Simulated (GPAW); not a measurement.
**Near-edge structure at the S K edge of TlS (R-3m)**

What does one-electron theory with a core hole give for the S K edge of TlS (R-3m)?

Method: X-ray absorption from dipole matrix elements to empty bands, plane-wave PAW LDA, without spin-orbit coupling, in GPAW 26.7.0.

Report form: the programs' logs are mostly left out.

## (1) Starting point

Symmetry: R-3m, No. 166, trigonal system. Conventional cell: a = 4.003 Å, b = 4.003 Å, c = 21.911 Å, α = 90.00°, β = 90.00°, γ = 120.00°. Nearest to Tl lie 6 S at 3.16 Å. Nearest to Tl lie 6 S at 2.75 Å. Nearest to S lie 6 Tl at 2.75 to 3.16 Å. Farther neighbours and most contacts between anions are not listed.

Structure file:

```xyz
4
Lattice="2.0013 1.1555 7.3035 -2.0013 1.1555 7.3035 0.0000 -2.3109 7.3035" Properties=species:S:1:pos:R:3 pbc="T T T"
Tl    0.0000    0.0000   10.9553
Tl    0.0000    0.0000    0.0000
S     0.0000    0.0000    5.8040
S     0.0000    0.0000   16.1065
```

## (2) Ground state of the crystal

A plain self-consistent run shows whether there is a gap, which decides the set-up of the core-hole run.

Input file scf.py:

```python
import numpy as np
from ase import Atoms
from ase.parallel import parprint, paropen
from gpaw import GPAW, PW, FermiDirac, Mixer, MixerDif, setup_paths
from gpaw.test import gen
setup_paths.insert(0, '.')
gen('S', name='nch1s', xcname='LDA', corehole=(1, 0, 0), write_xml=True)
from gpaw.mpi import world
world.barrier()

atoms = Atoms('Tl2S2',
    cell=[[2.00133425, 1.15547087, 7.30351667],
     [-2.00133425, 1.15547087, 7.30351667],
     [0, -2.31094174, 7.30351667]],
    scaled_positions=[[0.5, 0.5, 0.5],
     [0, 0, 0],
     [0.26489654, 0.26489654, 0.26489654],
     [0.73510346, 0.73510346, 0.73510346]],
    pbc=True)
atoms.calc = calc = GPAW(legacy_gpaw=True, mode=PW(430), xc='LDA', setups={2: 'nch1s'},
    kpts={'size': (7, 7, 7), 'gamma': True}, occupations=FermiDirac(0.05),
    charge=0, mixer=Mixer(0.1, 5, 50), maxiter=150,
    convergence={'density': 0.0001}, txt='scf.txt')
energy = atoms.get_potential_energy() + calc.get_reference_energy()
ef = calc.get_fermi_level()
out = dict(energy=energy, fermi=ef, forces=atoms.get_forces().tolist())
parprint(f'all-electron energy {energy:.4f} eV, Fermi level {ef:.4f} eV')
ev = np.array([[calc.get_eigenvalues(k, s) for k in range(len(calc.get_ibz_k_points()))] for s in range(calc.get_number_of_spins())])
out['homo'], out['lumo'], out['counts'] = ev[ev < ef].max(), ev[ev > ef].min(), sorted(set((ev < ef).sum((0, 2)).tolist()))
out['filled'] = (ev[:, 0] < ef).sum(1).tolist()
import json
with paropen('out.json', 'w') as f:
    json.dump(out, f)
```

Command:

```sh
$ OMP_NUM_THREADS=1 mpirun -n 4 gpaw python scf.py
```

It took 64 s on 4 MPI ranks of Arm Neoverse V2, shared host; peak memory 0.28 GiB.

The mesh shows no gap, so the system is treated as a metal and the core electron is put at the Fermi level (neutral cell).

## (3) Spectrum without a core hole, S atom 3

Without a hole the spectrum is the empty density of states of the right symmetry on the absorber, weighted by matrix elements. It needs only the small cell and serves as the baseline. The data set with a hole of occupation 0 only carries the core orbital.

The absorber has 3 Tl at 2.75 Å and 3 Tl at 3.16 Å (distorted octahedral, site symmetry 3m).

Input file xas.py:

```python
import numpy as np
from ase import Atoms
from ase.parallel import parprint, paropen
from gpaw import GPAW, PW, FermiDirac, Mixer, MixerDif, setup_paths
from gpaw.test import gen
setup_paths.insert(0, '.')
gen('S', name='nch1s', xcname='LDA', corehole=(1, 0, 0), write_xml=True)
from gpaw.mpi import world
world.barrier()

atoms = Atoms('Tl2S2',
    cell=[[2.00133425, 1.15547087, 7.30351667],
     [-2.00133425, 1.15547087, 7.30351667],
     [0, -2.31094174, 7.30351667]],
    scaled_positions=[[0.5, 0.5, 0.5],
     [0, 0, 0],
     [0.26489654, 0.26489654, 0.26489654],
     [0.73510346, 0.73510346, 0.73510346]],
    pbc=True)
atoms.calc = calc = GPAW(legacy_gpaw=True, mode=PW(430), xc='LDA', setups={2: 'nch1s'},
    kpts={'size': (10, 10, 10), 'gamma': True}, occupations=FermiDirac(0.1),
    charge=0, mixer=Mixer(0.1, 5, 50), maxiter=150,
    convergence={'density': 0.0001}, txt='scf.txt')
energy = atoms.get_potential_energy() + calc.get_reference_energy()
ef = calc.get_fermi_level()
out = dict(energy=energy, fermi=ef, forces=atoms.get_forces().tolist())
parprint(f'all-electron energy {energy:.4f} eV, Fermi level {ef:.4f} eV')
ev = np.array([[calc.get_eigenvalues(k, s) for k in range(len(calc.get_ibz_k_points()))] for s in range(calc.get_number_of_spins())])
out['homo'], out['lumo'], out['counts'] = ev[ev < ef].max(), ev[ev > ef].min(), sorted(set((ev < ef).sum((0, 2)).tolist()))
out['filled'] = (ev[:, 0] < ef).sum(1).tolist()

from ase.units import Ha
from gpaw.xas import dipole_matrix_elements
nb = int(calc.get_number_of_electrons() / 2) + 63
top, nb = nb, nb + 8 + nb // 12
nscf = calc.fixed_density(kpts={'size': (6, 6, 6), 'gamma': True}, nbands=nb,
    convergence={'bands': top, 'eigenstates': 1e-5}, maxiter=60, txt='nscf.txt')
cell = atoms.cell.array
ops = [cell.T @ U.T @ np.linalg.inv(cell.T) for U in nscf.wfs.kd.symmetry.op_scc]
E = np.arange(-25, 34, 0.1)
fwhm = np.interp(E, [4, 25], [0.9, 3.5])
Y, X, zero, highest = 0, 0, 1e9, 1e9
for spin in range(nscf.get_number_of_spins()):
    wfs = nscf.wfs
    A = dipole_matrix_elements(wfs.setups[2])
    eps = np.zeros((wfs.kd.nibzkpts, nb))
    d = np.zeros((3, A.shape[1], wfs.kd.nibzkpts, nb), complex)
    for kpt in wfs.kpt_u:
        if kpt.s == spin and 2 in kpt.P_ani:
            eps[kpt.k] = kpt.eps_n * Ha
            d[:, :, kpt.k] = (kpt.weight * wfs.nspins / 2) ** 0.5 * np.inner(A, kpt.P_ani[2])
    world.sum(eps)
    world.sum(d)
    T = np.einsum('amkn,bmkn->abkn', d, d.conj()).real
    T = sum(np.einsum('ai,ijkn,bj->abkn', R, T, R) for R in ops) / len(ops)
    empty = eps > ef
    zero, highest = min(zero, eps[empty].min()), min(highest, eps[:, top - 1].min())
    lines = [(eps, T, empty)] if spin == 0 else lines + [(eps, T, empty)]
for eps, T, empty in lines:
    f = np.einsum('aakn->akn', T).reshape(3, -1)
    x = eps.ravel() - zero
    w = np.interp(x, E, fwhm) / 2.35482
    g = np.exp(-0.5 * ((E[:, None] - x) / w) ** 2) / (w * (2 * np.pi) ** 0.5)
    Y = Y + (f * empty.ravel()) @ g.T
    X = X + (f * ~empty.ravel()) @ g.T
out.update(E=E.round(2).tolist(), xas=Y.tolist(), xes=X.tolist(), zero=zero, valid=highest - zero, nk=len(eps), nb=nb)
for i in range(0, len(E), 10):
    parprint(f'{E[i]:7.2f}', *(f'{v:10.3e}' for v in Y[:, i]))
import json
with paropen('out.json', 'w') as f:
    json.dump(out, f)
```

Command:

```sh
$ OMP_NUM_THREADS=1 mpirun -n 4 gpaw python xas.py
```

Wall time 4.5 min (4 MPI ranks); peak memory 0.5 GiB; 18 min of CPU time.

The S K spectrum, S atom 3, no core hole (energy from the lowest empty level; intensity scaled to a mean of 1 over the first 20 eV; polarised curves are means over the symmetry-equivalent atoms):

```
E (eV)  isotropic  ε ⊥ c  ε ∥ c
 -2.00       0.00   0.00   0.00
 -1.25       0.00   0.00   0.00
 -0.50       0.05   0.04   0.06
  0.25       1.15   1.24   0.97
  1.00       2.14   2.22   1.98
  1.75       0.58   0.50   0.75
  2.50       0.73   0.55   1.10
  3.25       0.73   0.71   0.78
  4.00       1.24   1.39   0.95
  4.75       1.38   1.46   1.22
  5.50       1.74   1.54   2.13
  6.25       2.89   2.91   2.84
  7.00       1.83   2.04   1.40
  7.75       0.72   0.81   0.55
  8.50       0.38   0.39   0.34
  9.25       0.35   0.36   0.32
 10.00       0.44   0.44   0.43
 10.75       0.50   0.46   0.57
 11.50       0.54   0.46   0.71
 12.25       0.63   0.56   0.79
 13.00       0.72   0.69   0.77
 13.75       0.79   0.81   0.75
 14.50       0.85   0.89   0.77
 15.25       0.90   0.95   0.81
 16.00       0.97   1.02   0.87
 16.75       1.01   1.03   0.95
 17.50       0.98   0.95   1.02
 18.25       0.92   0.84   1.07
 19.00       0.89   0.80   1.08
 19.75       0.91   0.84   1.05
 20.50       0.93   0.89   1.00
 21.25       0.94   0.93   0.97
 22.00       0.96   0.96   0.96
 22.75       0.98   0.99   0.96
 23.50       1.01   1.03   0.96
 24.25       1.02   1.06   0.94
 25.00       1.00   1.05   0.91
 25.75       0.96   1.00   0.89
 26.50       0.92   0.94   0.87
 27.25       0.89   0.90   0.87
 28.00       0.89   0.90   0.89
 28.75       0.91   0.91   0.91
 29.50       0.94   0.93   0.94
 30.25       0.96   0.95   0.96
 31.00       0.98   0.98   0.97
 31.75       0.99   1.01   0.96
```

Main maxima below 24 eV (height): 0.8 eV (2.32), 6.3 eV (2.91) and 16.8 eV (1.01). A K edge sees empty p states on the absorber.

The same matrix elements for filled bands give the S K emission of S atom 3 (ground-state approximation; energy from the lowest empty level, largest value 1):

```csv
E (eV),emission
-24.00,0.00
-23.25,0.00
-22.50,0.00
-21.75,0.00
-21.00,0.00
-20.25,0.00
-19.50,0.00
-18.75,0.00
-18.00,0.00
-17.25,0.00
-16.50,0.00
-15.75,0.00
-15.00,0.00
-14.25,0.00
-13.50,0.00
-12.75,0.00
-12.00,0.00
-11.25,0.02
-10.50,0.02
-9.75,0.00
-9.00,0.00
-8.25,0.00
-7.50,0.01
-6.75,0.11
-6.00,0.12
-5.25,0.11
-4.50,0.09
-3.75,0.31
-3.00,0.57
-2.25,0.89
-1.50,0.99
-0.75,0.68
0.00,0.15
0.75,0.00
1.50,0.00
2.25,0.00
3.00,0.00
```

Emission maxima: -6.4 eV (0.14) and -1.6 eV (1.00).

## (4) Reference energy of the supercell

The photon energy needs a difference of total energies, so the cell and mesh of the coming hole run are first run without a hole.

scf.py, as its differences from that of step 2:

```diff
@@ -10,13 +10,21 @@
 
-atoms = Atoms('Tl2S2',
-    cell=[[2.00133425, 1.15547087, 7.30351667],
-     [-2.00133425, 1.15547087, 7.30351667],
-     [0, -2.31094174, 7.30351667]],
-    scaled_positions=[[0.5, 0.5, 0.5],
+atoms = Atoms('Tl6S6',
+    cell=[[0, 6.93282521, 0],
+     [6.00400275, 3.4664126, 0],
+     [-2.00133425, -1.15547087, -7.30351667]],
+    scaled_positions=[[0, 0.5, 0.5],
+     [0.33333333, 0.83333333, 0.5],
+     [0.66666667, 0.16666667, 0.5],
      [0, 0, 0],
-     [0.26489654, 0.26489654, 0.26489654],
-     [0.73510346, 0.73510346, 0.73510346]],
+     [0.33333333, 0.33333333, 0],
+     [0.66666667, 0.66666667, 0],
+     [0, 0.73510346, 0.20531038],
+     [0.33333333, 0.06843679, 0.20531038],
+     [0.66666667, 0.40177013, 0.20531038],
+     [0, 0.26489654, 0.79468962],
+     [0.33333333, 0.59822987, 0.79468962],
+     [0.66666667, 0.93156321, 0.79468962]],
     pbc=True)
-atoms.calc = calc = GPAW(legacy_gpaw=True, mode=PW(430), xc='LDA', setups={2: 'nch1s'},
-    kpts={'size': (7, 7, 7), 'gamma': True}, occupations=FermiDirac(0.05),
+atoms.calc = calc = GPAW(legacy_gpaw=True, mode=PW(430), xc='LDA', setups={6: 'nch1s'},
+    kpts={'size': (3, 3, 3), 'gamma': True}, occupations=FermiDirac(0.1),
     charge=0, mixer=Mixer(0.1, 5, 50), maxiter=150,
```

Command:

```sh
$ OMP_NUM_THREADS=1 mpirun -n 4 gpaw python scf.py
```

It took 40 s on 4 MPI ranks; peak memory 0.31 GiB.

Reference energy: -3363484.009 eV with the cores included.

## (5) Spectrum with XCH, S atom 3

The holes are 6.9 Å apart. In GPAW the data set carries the hole's charge, so charge=0 means a charged cell and charge=-1 a neutral one. The excited electron is kept in the cell, where it fills the lowest empty states and screens the hole. After the field has converged, empty bands are computed with the density fixed and the dipole matrix elements are summed.

xas.py, as its differences from that of step 3:

```diff
@@ -6,3 +6,3 @@
 setup_paths.insert(0, '.')
-gen('S', name='nch1s', xcname='LDA', corehole=(1, 0, 0), write_xml=True)
+gen('S', name='fch1s', xcname='LDA', corehole=(1, 0, 1), write_xml=True)
 from gpaw.mpi import world
@@ -10,14 +10,22 @@
 
-atoms = Atoms('Tl2S2',
-    cell=[[2.00133425, 1.15547087, 7.30351667],
-     [-2.00133425, 1.15547087, 7.30351667],
-     [0, -2.31094174, 7.30351667]],
-    scaled_positions=[[0.5, 0.5, 0.5],
+atoms = Atoms('Tl6S6',
+    cell=[[0, 6.93282521, 0],
+     [6.00400275, 3.4664126, 0],
+     [-2.00133425, -1.15547087, -7.30351667]],
+    scaled_positions=[[0, 0.5, 0.5],
+     [0.33333333, 0.83333333, 0.5],
+     [0.66666667, 0.16666667, 0.5],
      [0, 0, 0],
-     [0.26489654, 0.26489654, 0.26489654],
-     [0.73510346, 0.73510346, 0.73510346]],
+     [0.33333333, 0.33333333, 0],
+     [0.66666667, 0.66666667, 0],
+     [0, 0.73510346, 0.20531038],
+     [0.33333333, 0.06843679, 0.20531038],
+     [0.66666667, 0.40177013, 0.20531038],
+     [0, 0.26489654, 0.79468962],
+     [0.33333333, 0.59822987, 0.79468962],
+     [0.66666667, 0.93156321, 0.79468962]],
     pbc=True)
-atoms.calc = calc = GPAW(legacy_gpaw=True, mode=PW(430), xc='LDA', setups={2: 'nch1s'},
-    kpts={'size': (10, 10, 10), 'gamma': True}, occupations=FermiDirac(0.1),
-    charge=0, mixer=Mixer(0.1, 5, 50), maxiter=150,
+atoms.calc = calc = GPAW(legacy_gpaw=True, mode=PW(430), xc='LDA', setups={6: 'fch1s'},
+    kpts={'size': (3, 3, 3), 'gamma': True}, occupations=FermiDirac(0.1),
+    charge=-1, mixer=Mixer(0.1, 5, 50), maxiter=150,
     convergence={'density': 0.0001}, txt='scf.txt')
@@ -33,5 +41,5 @@
 from gpaw.xas import dipole_matrix_elements
-nb = int(calc.get_number_of_electrons() / 2) + 63
+nb = int(calc.get_number_of_electrons() / 2) + 183
 top, nb = nb, nb + 8 + nb // 12
-nscf = calc.fixed_density(kpts={'size': (6, 6, 6), 'gamma': True}, nbands=nb,
+nscf = calc.fixed_density(kpts={'size': (4, 4, 3), 'gamma': True}, nbands=nb,
     convergence={'bands': top, 'eigenstates': 1e-5}, maxiter=60, txt='nscf.txt')
@@ -39,3 +47,3 @@
 ops = [cell.T @ U.T @ np.linalg.inv(cell.T) for U in nscf.wfs.kd.symmetry.op_scc]
-E = np.arange(-25, 34, 0.1)
+E = np.arange(-6, 34, 0.1)
 fwhm = np.interp(E, [4, 25], [0.9, 3.5])
@@ -44,3 +52,3 @@
     wfs = nscf.wfs
-    A = dipole_matrix_elements(wfs.setups[2])
+    A = dipole_matrix_elements(wfs.setups[6])
     eps = np.zeros((wfs.kd.nibzkpts, nb))
@@ -48,5 +56,5 @@
     for kpt in wfs.kpt_u:
-        if kpt.s == spin and 2 in kpt.P_ani:
+        if kpt.s == spin and 6 in kpt.P_ani:
             eps[kpt.k] = kpt.eps_n * Ha
-            d[:, :, kpt.k] = (kpt.weight * wfs.nspins / 2) ** 0.5 * np.inner(A, kpt.P_ani[2])
+            d[:, :, kpt.k] = (kpt.weight * wfs.nspins / 2) ** 0.5 * np.inner(A, kpt.P_ani[6])
     world.sum(eps)
```

Command:

```sh
$ OMP_NUM_THREADS=1 mpirun -n 4 gpaw python xas.py
```

Wall time 6.7 min (4 MPI ranks); peak memory 0.64 GiB.

The S K spectrum, S atom 3, excited-electron core hole (neutral cell) (energy from the lowest empty level; intensity scaled to a mean of 1 over the first 20 eV; polarised curves are means over the symmetry-equivalent atoms):

```csv
E (eV),isotropic,ε ⊥ c,ε ∥ c
-2.0,0.00,0.00,0.00
-1.5,0.00,0.00,0.00
-1.0,0.01,0.01,0.01
-0.5,0.19,0.20,0.15
0.0,1.02,1.08,0.90
0.5,1.48,1.50,1.43
1.0,0.67,0.61,0.78
1.5,0.44,0.36,0.60
2.0,0.65,0.50,0.95
2.5,0.68,0.64,0.76
3.0,1.01,1.10,0.83
3.5,1.46,1.60,1.17
4.0,1.54,1.66,1.30
4.5,1.62,1.60,1.67
5.0,2.09,1.93,2.39
5.5,2.41,2.37,2.49
6.0,1.99,2.13,1.70
6.5,1.22,1.41,0.86
7.0,0.67,0.79,0.44
7.5,0.39,0.42,0.33
8.0,0.29,0.29,0.29
8.5,0.30,0.31,0.29
9.0,0.37,0.38,0.36
9.5,0.46,0.44,0.48
10.0,0.52,0.48,0.60
10.5,0.56,0.49,0.70
11.0,0.60,0.50,0.81
11.5,0.67,0.56,0.90
12.0,0.77,0.68,0.93
12.5,0.87,0.84,0.93
13.0,0.97,1.00,0.92
13.5,1.04,1.09,0.92
14.0,1.05,1.11,0.94
14.5,1.06,1.11,0.95
15.0,1.07,1.12,0.98
15.5,1.11,1.14,1.04
16.0,1.14,1.15,1.12
16.5,1.15,1.13,1.19
17.0,1.14,1.09,1.24
17.5,1.12,1.05,1.26
18.0,1.09,1.02,1.25
18.5,1.08,1.01,1.23
19.0,1.07,1.01,1.20
19.5,1.06,1.01,1.16
20.0,1.06,1.02,1.13
20.5,1.06,1.04,1.10
21.0,1.08,1.08,1.08
21.5,1.11,1.12,1.08
22.0,1.14,1.17,1.09
22.5,1.17,1.21,1.10
23.0,1.19,1.23,1.10
23.5,1.18,1.23,1.08
24.0,1.15,1.20,1.05
24.5,1.11,1.16,1.02
25.0,1.07,1.11,0.99
25.5,1.04,1.07,0.97
26.0,1.01,1.04,0.96
26.5,1.00,1.02,0.96
27.0,1.00,1.01,0.97
27.5,1.00,1.01,0.99
28.0,1.01,1.02,1.01
28.5,1.03,1.03,1.03
29.0,1.05,1.06,1.04
29.5,1.08,1.09,1.06
30.0,1.09,1.11,1.07
30.5,1.10,1.12,1.07
31.0,1.10,1.12,1.06
31.5,1.09,1.11,1.04
32.0,1.06,1.09,1.01
```

Main maxima below 24 eV (height): 0.4 eV (1.52), 5.5 eV (2.41), 16.5 eV (1.15) and 23.1 eV (1.19). 

The total-energy difference is 2472.66 eV. One term is added: -16.82 eV, since the hole is spin-paired here and a spin-polarised one costs that much less in the free atom (computed apart). The photon energy is then 2455.84 eV. The functional leaves an error in such absolute values: in the free atom LDA prices this hole 9.1 eV below PBE (computed apart), and PBE is itself good to a few eV.

## (6) Spectrum with XCH, S atom 3

Another set-up is tried: charge keyword to -2.

xas.py, as its differences from that of step 5:

```diff
@@ -29,3 +29,3 @@
     kpts={'size': (3, 3, 3), 'gamma': True}, occupations=FermiDirac(0.1),
-    charge=-1, mixer=Mixer(0.1, 5, 50), maxiter=150,
+    charge=-2, mixer=Mixer(0.1, 5, 50), maxiter=150,
     convergence={'density': 0.0001}, txt='scf.txt')
```

Elapsed: 6.8 min, on 4 MPI ranks; peak memory 0.64 GiB.

The run finished. A setting was moved off its sound value on purpose, so it serves as a test and not as the result.

The fault put into the input: the charge keyword adds two electrons for one core hole.

Against the first run the r.m.s. difference is 11 %. The highest intensity below 16 eV goes from 5.5 eV (2.41) to 5.2 eV (2.40).

```
E (eV)  first run  this run
  -2.0       0.00      0.00
  -0.5       0.19      0.24
   1.0       0.67      0.50
   2.5       0.68      0.82
   4.0       1.54      1.52
   5.5       2.41      2.29
   7.0       0.67      0.52
   8.5       0.30      0.35
  10.0       0.52      0.55
  11.5       0.67      0.72
  13.0       0.97      1.02
  14.5       1.06      1.06
  16.0       1.14      1.15
  17.5       1.12      1.11
  19.0       1.07      1.07
  20.5       1.06      1.07
  22.0       1.14      1.16
  23.5       1.18      1.17
  25.0       1.07      1.05
  26.5       1.00      1.00
  28.0       1.01      1.03
  29.5       1.08      1.09
  31.0       1.10      1.10
```

## (7) What the core hole does

Both curves are counted from their own zero, so only the shift of weight within the empty states shows.

```csv
E (eV),no hole,XCH
-2.0,0.00,0.00
-1.0,0.00,0.01
0.0,0.53,1.02
1.0,2.14,0.67
2.0,0.53,0.65
3.0,0.72,1.01
4.0,1.24,1.54
5.0,1.41,2.09
6.0,2.62,1.99
7.0,1.83,0.67
8.0,0.56,0.29
9.0,0.33,0.37
10.0,0.44,0.52
11.0,0.51,0.60
12.0,0.60,0.77
13.0,0.72,0.97
14.0,0.81,1.05
15.0,0.88,1.07
16.0,0.97,1.14
17.0,1.00,1.14
18.0,0.94,1.09
19.0,0.89,1.07
20.0,0.92,1.06
21.0,0.94,1.08
22.0,0.96,1.14
23.0,0.99,1.19
24.0,1.02,1.15
25.0,1.00,1.07
26.0,0.95,1.01
27.0,0.90,1.00
28.0,0.89,1.01
29.0,0.92,1.05
30.0,0.95,1.09
31.0,0.98,1.10
32.0,1.00,1.06
```

With each curve scaled to its own mean, the area from −2 to 6 eV with the hole is 8.2 against 7.7, and the centre of weight from −1 to 20 eV moves by +0.7 eV (first and strongest maxima below 20 eV: 0.8 eV (2.32), 6.3 eV (2.91) and 16.8 eV (1.01) without the hole, 0.4 eV (1.52), 5.5 eV (2.41) and 16.5 eV (1.15) with it); the shape changes all the same, by 40 % r.m.s.

## (8) Summary of results

```
absorber and edge                               : S K, atom 3 of the ground-state input (counted from 1)
surroundings                                    : 3 Tl at 2.75 Å and 3 Tl at 3.16 Å (distorted octahedral, site symmetry 3m)
highest intensity below 16 eV                   : 5.5 eV above the zero, height 2.41
photon energy of the zero, with the added terms : 2455.8 eV (raw 2472.7 eV; LDA puts this hole about 9 eV below PBE, itself good to a few eV)
```

What this shows: The S K edge of atom 3, with 3 Tl at 2.75 Å and 3 Tl at 3.16 Å (distorted octahedral, site symmetry 3m), has its highest intensity of the first 16 eV at 5.5 eV above the zero, near 2461 eV in photon energy (LDA puts this hole about 9 eV below PBE, itself good to a few eV), 2.4 times the mean level of the first 20 eV (Gaussian full width 0.9 eV up to 4 eV, rising linearly to 3.5 eV at 25 eV). With each curve scaled to its own mean, the area from −2 to 6 eV with the hole is 8.2 against 7.7, and the centre of weight from −1 to 20 eV moves by +0.7 eV (first and strongest maxima below 20 eV: 0.8 eV (2.32), 6.3 eV (2.91) and 16.8 eV (1.01) without the hole, 0.4 eV (1.52), 5.5 eV (2.41) and 16.5 eV (1.15) with it); the shape changes all the same, by 40 % r.m.s. At the S K edge of atom 3 polarisation matters most near 6.4 eV, where the curves differ by 0.6 on this scale. The unit cell's mesh shows no gap over 0.35 eV. That is right for a metallic compound; for a small-gap or correlated insulator it would be the fault of the functional or of the assumed magnetic order, and the hole would be screened too well. The mesh is coarse (0.29 Å⁻¹ between points), so small maxima may be mesh ripples. The structure is a computed Materials Project entry and may be a hypothetical form.

[Logs are printed without paths, hosts, clocks, repeated set-up lines and the standing remarks that a program may print on its own settings, such as how far it seeks lower states.]

[Hosts, paths, dates, database ids (printed as entryN), source tags and the programs' standing remarks are cut or masked in the printed files.]

[Lists of maxima count a maximum above −3 eV only where it reaches 4 % of the highest in the window and stands out from its surroundings by 2 % of it (1.5 % where it reaches 55 %); shoulders and weaker maxima are passed over, and of the rest the first, up to two pre-edge ones and the few strongest are named.]
